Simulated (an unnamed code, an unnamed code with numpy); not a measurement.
# GaP under biaxial strain, [001] free, part 3 of 3

How do the gap, the valleys and the masses of GaP change in a film strained to its substrate, grown along [001]? The cell was relaxed beforehand at this level; its volume lies 0.1 % over that of the starting entry.

unnamed code; DFT r2SCAN, spin-orbit coupling, plane waves, PAW; PAW set soft_1.

So far, gap (eV): step 4 (band edges, strain +0 %) 1.82; step 10 (strain -0.01) 1.71; step 12 (strain 0.01) 1.67; step 14 (strain -0.015) 1.65; step 16 (strain 0.015) 1.59.

## (18) Band edges, strain -2 %

input.yaml

```yaml
crystal:
  lattice:
    - [0.0, 2.6712336649, 2.7715934486]
    - [2.6712336649, 0.0, 2.7715934486]
    - [2.6712336649, 2.6712336649, 0.0]
  atoms:
    - { symbol: Ga, position: [0.0, 0.0, 0.0] }
    - { symbol: P, position: [0.75, 0.75, 0.75] }
kpoints:
  mp_grid: { grid: [8, 8, 8] }
hamiltonian:
  xc: r2scan
  pseudopotentials: { kind: paw_fr, paw: { folder: soft_1 } }
scf:
  occupations: { method: gaussian, width: 0.01 }
  n_extra_bands: 16
output:
  eigenvalues: true
  eigenstates:
    kpoints:
      - [0.0, 0.425067963, 0.425067963]
      - [0.0, 0.428469083, 0.428469083]
      - [0.00340112, 0.425067963, 0.428469083]
      - [0.003528902, 0.428596865, 0.425067963]
      - [0.002404955, 0.427472918, 0.429877873]
      - [-0.002404955, 0.427472918, 0.425067963]
      - [0.002495311, 0.429968229, 0.427472918]
      - [-0.002495311, 0.424977607, 0.427472918]
      [... 310 more points cut here ...]
magnetization:
  noncollinear: true
  spin_orbit: true
checkpoint:
  read: start.run
  write: ck
  compress: false
  write_wavefunctions: false
  write_every: 100000
```

On the command line:

```bash
$ dft run input.yaml --threads 4 --pin off --max-ram 9216MiB --backend cpu --events-out ev --progress --plain --runs-dir out
```

Numbers of over 12 decimals in the logs are rounded to 6 here.

What it wrote:

```text
[...]
Crystal: 2 atoms, lattice volume = 39.553 Å³
Basis set: ecut = 500 eV, 975 PW (Γ), exchange–correlation on 120×120×120 points (64 copies of the dense FFT grid, shifted against one another)
Bands: 34, of which v1, the nominal top of the filled ones, is band 18 counted from 1 (17 counted from 0)
Symmetry: 8 space group operations + 8 with time reversal
[...]
k-point 0: bands = [... 14 lower, 7.2407, 7.2407, 7.2867, 7.2867, 9.7434, 9.7434, 11.2371, 11.2371, ... 12 higher]
  k-point 1: bands = [... 14 lower, 6.8382, 6.8397, 7.0328, 7.0353, 10.1977, 10.1991, 11.6443, 11.6745, ... 12 higher]
  k-point 2: bands = [... 14 lower, 6.3344, 6.3358, 6.5988, 6.6017, 9.7912, 9.7949, 12.1963, 12.2004, ... 12 higher]
  k-point 58: bands = [... 14 lower, 4.4671, 4.4671, 4.4904, 4.4904, 9.2365, 9.2365, 9.5083, 9.5083, ... 12 higher]
[key lines of the parts left out:]
SCF converged after 3 iterations
Magnetization: |M| = 0.0000 μB,  M = (+0.0000, +0.0000, +0.0000) μB
Free energy (F): -4547.759070 eV
Fermi energy:    8.107322 eV
```

It took 59 s on 4 threads of AMD EPYC (Zen 3), shared host; peak memory 0.85 GiB.

Principal masses from central differences at 0.008 and 0.03 1/Å; none where several bands meet, where no mass tensor could be fitted or where the gap at the point is too small for a parabola; further search points (duplicates, points on the flank of a listed extremum, points without a mass tensor) are left out; none for the valence maximum, since another band lies close below it and the curvature changes within a few kT or between the two step lengths. Band extrema:

```tsv
band	point	k1	k2	k3	valleys in the zone	degeneracy	E - E_VBM (eV)	direct gap there (eV)	m1 (m_e)	m2 (m_e)	m3 (m_e)	DOS mass of one valley (m_e)	conductivity mass (m_e)	non-parabolicity (1/eV)
conduction	Γ-X	0	0.4251	0.4251	4	2	1.59	4.537	0.222	0.227	0.988	0.368	0.302	-
conduction	Γ-X	0.4383	0.4383	0	2	2	1.927	4.657	0.223	0.223	1.4	0.412	0.31	-
conduction	L	0	0.5	0	4	2	1.98	3.119	0.127	0.16	1.72	0.327	0.204	-
conduction	Γ	0	0	0	1	2	2.457	2.457	0.138	0.142	0.142	0.141	0.141	-
valence	Γ	0	0	0	1	2	0	2.457	-	-	-	-	-	-
```

The gap is 1.590 eV, -229 meV against the first member of the series.

## (19) Cell, strain +2 %

The cell differs from the one that the last finished run ended in (a 3.849 → 3.861 Å, b 3.849 → 3.861 Å, c 3.778 → 3.932 Å, α 60.6 → 59.4°, β 60.6 → 59.4°, γ 58.8 → 61.2°).

input.yaml, the sections that differ from step 18:

```yaml
crystal:
  lattice:
    - [0.0, 2.7802636104, 2.679005928]
    - [2.7802636104, 0.0, 2.679005928]
    - [2.7802636104, 2.7802636104, 0.0]
  atoms:
    - { symbol: Ga, position: [0.0, 0.0, 0.0] }
    - { symbol: P, position: [0.75, 0.75, 0.75] }
scf:
  occupations: { method: gaussian, width: 0.02 }
output:
  forces: true
  stress: true
  eigenvalues: true
# kpoints, hamiltonian, magnetization: as in step 18
# checkpoint: removed
```

What it wrote:

```text
[...]
Crystal: 2 atoms, lattice volume = 41.417 Å³
Basis set: ecut = 500 eV, 1049 PW (Γ), exchange–correlation on 120×120×120 points (64 copies of the dense FFT grid, shifted against one another)
Bands: 26, of which v1, the nominal top of the filled ones, is band 18 counted from 1 (17 counted from 0)
Symmetry: 8 space group operations + 8 with time reversal
[...]
k-point 0: bands = [... 14 lower, 6.5567, 6.5567, 6.7391, 6.7391, 8.7534, 8.7534, 10.6643, 10.6643, ... 4 higher]
  k-point 1: bands = [... 14 lower, 6.2780, 6.2794, 6.4581, 6.4608, 9.3517, 9.3519, 11.0260, 11.0765, ... 4 higher]
  k-point 2: bands = [... 14 lower, 5.8080, 5.8097, 6.0472, 6.0505, 9.0423, 9.0452, 11.5899, 11.5924, ... 4 higher]
  k-point 58: bands = [... 14 lower, 3.6958, 3.6958, 3.7184, 3.7184, 8.3833, 8.3834, 8.4673, 8.4673, ... 4 higher]
[key lines of the parts left out:]
SCF converged after 7 iterations
Magnetization: |M| = 0.0000 μB,  M = (+0.0000, +0.0000, +0.0000) μB
Free energy (F): -4547.760404 eV
Fermi energy:    7.517114 eV
P = ⅓ Tr σ = -1.8920 GPa (-18.920 kbar)
```

The job ended after 12 s (4 threads; peak memory 0.69 GiB).

With a free strain of -1.71 %, built into this cell, the stress on the free axis is gone.

## (20) Band edges, strain +2 %

input.yaml, the sections that differ from step 19:

```yaml
scf:
  occupations: { method: gaussian, width: 0.01 }
  n_extra_bands: 16
output:
  eigenvalues: true
  eigenstates:
    kpoints:
      - [0.0, 0.429566359, 0.429566359]
      - [0.0, 0.4331063, 0.4331063]
      - [0.003539942, 0.429566359, 0.4331063]
      - [0.003411016, 0.432977375, 0.429566359]
      - [0.002503117, 0.432069475, 0.434572592]
      - [-0.002503117, 0.432069475, 0.429566359]
      - [0.002411953, 0.434481428, 0.432069475]
      - [-0.002411953, 0.429657523, 0.432069475]
      [... 257 more points cut here ...]
checkpoint:
  read: start.run
  write: ck
  compress: false
  write_wavefunctions: false
  write_every: 100000
# crystal, kpoints, hamiltonian, magnetization: as in step 19
```

What it wrote:

```text
[...]
Crystal: 2 atoms, lattice volume = 41.417 Å³
Basis set: ecut = 500 eV, 1049 PW (Γ), exchange–correlation on 120×120×120 points (64 copies of the dense FFT grid, shifted against one another)
Bands: 34, of which v1, the nominal top of the filled ones, is band 18 counted from 1 (17 counted from 0)
Symmetry: 8 space group operations + 8 with time reversal
[...]
k-point 0: bands = [... 14 lower, 6.5567, 6.5567, 6.7391, 6.7391, 8.7535, 8.7535, 10.6643, 10.6643, ... 12 higher]
  k-point 1: bands = [... 14 lower, 6.2780, 6.2794, 6.4581, 6.4608, 9.3517, 9.3519, 11.0260, 11.0765, ... 12 higher]
  k-point 2: bands = [... 14 lower, 5.8080, 5.8098, 6.0472, 6.0505, 9.0423, 9.0453, 11.5899, 11.5924, ... 12 higher]
  k-point 58: bands = [... 14 lower, 3.6958, 3.6958, 3.7185, 3.7185, 8.3833, 8.3833, 8.4673, 8.4673, ... 12 higher]
[key lines of the parts left out:]
SCF converged after 3 iterations
Magnetization: |M| = 0.0000 μB,  M = (+0.0000, +0.0000, +0.0000) μB
Free energy (F): -4547.760404 eV
Fermi energy:    7.517199 eV
```

It took 45 s on 4 threads; peak memory 0.82 GiB.

Principal masses from central differences at 0.008 and 0.03 1/Å; none where several bands meet, where no mass tensor could be fitted or where the gap at the point is too small for a parabola. Band extrema:

```tsv
band	point	k1	k2	k3	valleys in the zone	degeneracy	E - E_VBM (eV)	direct gap there (eV)	m1 (m_e)	m2 (m_e)	m3 (m_e)	DOS mass of one valley (m_e)	conductivity mass (m_e)	non-parabolicity (1/eV)
conduction	Γ-X	0	0.4296	0.4296	4	2	1.856	4.518	0.225	0.229	1.1	0.384	0.309	-
conduction	Γ-X	0.4173	0.4173	0	2	2	1.515	4.413	0.228	0.228	0.899	0.36	0.304	-
conduction	L	0	0.5	0	4	2	1.8	2.922	0.127	0.152	1.69	0.319	0.199	-
conduction	Γ	0	0	0	1	2	2.014	2.014	0.122	0.122	0.123	0.122	0.122	-
valence	Γ	0	0	0	1	2	0	2.014	0.12	0.353	0.353	0.246	0.214	3.6
```

The gap is 1.515 eV, -304 meV against the first member of the series.

## (21) The series

This step: DFT r2SCAN, spin-orbit coupling, plane waves, PAW; PAW set soft_1 (unnamed code with numpy post-processing).

In-plane strain imposed, axis 001 free. Series, by row:

```tsv
imposed strain	strain of the first free axis	strain of the second free axis	pressure (GPa)	volume (Å³/atom)	gap (eV)	VBM	CBM	electron conductivity mass (m_e)	hole conductivity mass (m_e)	next valence level below the top (eV)	next conduction valley above the bottom (eV)
-0.02	0.01682	-	2.16	19.78	1.59	Γ	Γ-X (0,0.43,0.43)	0.302	-	0.046	0.3372
-0.015	0.01263	-	1.6	19.9	1.648	Γ	Γ-X (0,0.43,0.43)	0.303	-	0.0436	0.2531
-0.01	0.00842	-	1.05	20.02	1.706	Γ	Γ-X (0,0.43,0.43)	0.304	-	0.0388	0.1688
-0.005	0.00421	-	0.52	20.13	1.763	Γ	Γ-X (0,0.43,0.43)	0.305	-	0.0272	0.0845
0	0	-	0	20.25	1.819	Γ	Γ-X (0,0.43,0.43)	0.305	0.501	-	0.1976
0.005	-0.00421	-	-0.5	20.37	1.749	Γ	Γ-X (0.42,0.42,0)	0.303	-	0.0416	0.0845
0.01	-0.00842	-	-0.99	20.48	1.673	Γ	Γ-X (0.42,0.42,0)	0.303	0.218	0.088	0.1691
0.015	-0.01283	-	-1.44	20.6	1.593	Γ	Γ-X (0.42,0.42,0)	0.304	0.216	0.1359	0.2556
0.02	-0.01715	-	-1.89	20.71	1.515	Γ	Γ-X (0.42,0.42,0)	0.304	0.214	0.1824	0.2845
```

## (22) What came out

- strain -2 %: gap 1.590 eV, electron conductivity mass 0.302 mₑ
- strain -1.5 %: gap 1.648 eV, electron conductivity mass 0.303 mₑ
- strain -1 %: gap 1.706 eV, electron conductivity mass 0.304 mₑ
- strain -0.5 %: gap 1.763 eV, electron conductivity mass 0.305 mₑ
- strain +0 %: gap 1.819 eV, electron conductivity mass 0.305 mₑ
- strain +0.5 %: gap 1.749 eV, electron conductivity mass 0.303 mₑ
- strain +1 %: gap 1.673 eV, electron conductivity mass 0.303 mₑ
- strain +1.5 %: gap 1.593 eV, electron conductivity mass 0.304 mₑ
- strain +2 %: gap 1.515 eV, electron conductivity mass 0.304 mₑ

**Reading.** Under compression the gap changes by -115 meV for each per cent of compression (line through 5 points, worst residual 1 meV). Under tension the gap changes by -153 meV for each per cent of tension (line through 5 points, worst residual 3 meV). At small strain the free axis responds with -0.84 times the imposed strain, which is −2C12/C11 in a cubic crystal. The strain splits the valence top: the next level lies 39 meV below it at -1 % and 88 meV below it at +1 %. The structure type is kept, and no dislocations or phase changes relieve the strain. Valleys keep the names that they have in the unstrained crystal. The electron mass in the table averages three directions; which valleys are lowest decides the masses in and across the plane. Masses in the series are curvatures where the edge is a single band and thermal averages where it is degenerate or crowded, so they are not all alike in kind. Semilocal functionals usually give gaps that are too small, and light masses that are too light along with them. The PAW files were made for PBE, whichever functional acts on the valence electrons.

[Launcher and loader lines and one remark on files are left out of these logs.]

[Logs are printed without paths, hosts, clocks, repeated set-up lines and the standing remarks that a program may print on its own settings, such as how far it seeks lower states.]

[Hosts, paths, dates, database ids (printed as entryN), source tags and the programs' standing remarks are cut or masked in the printed files.]
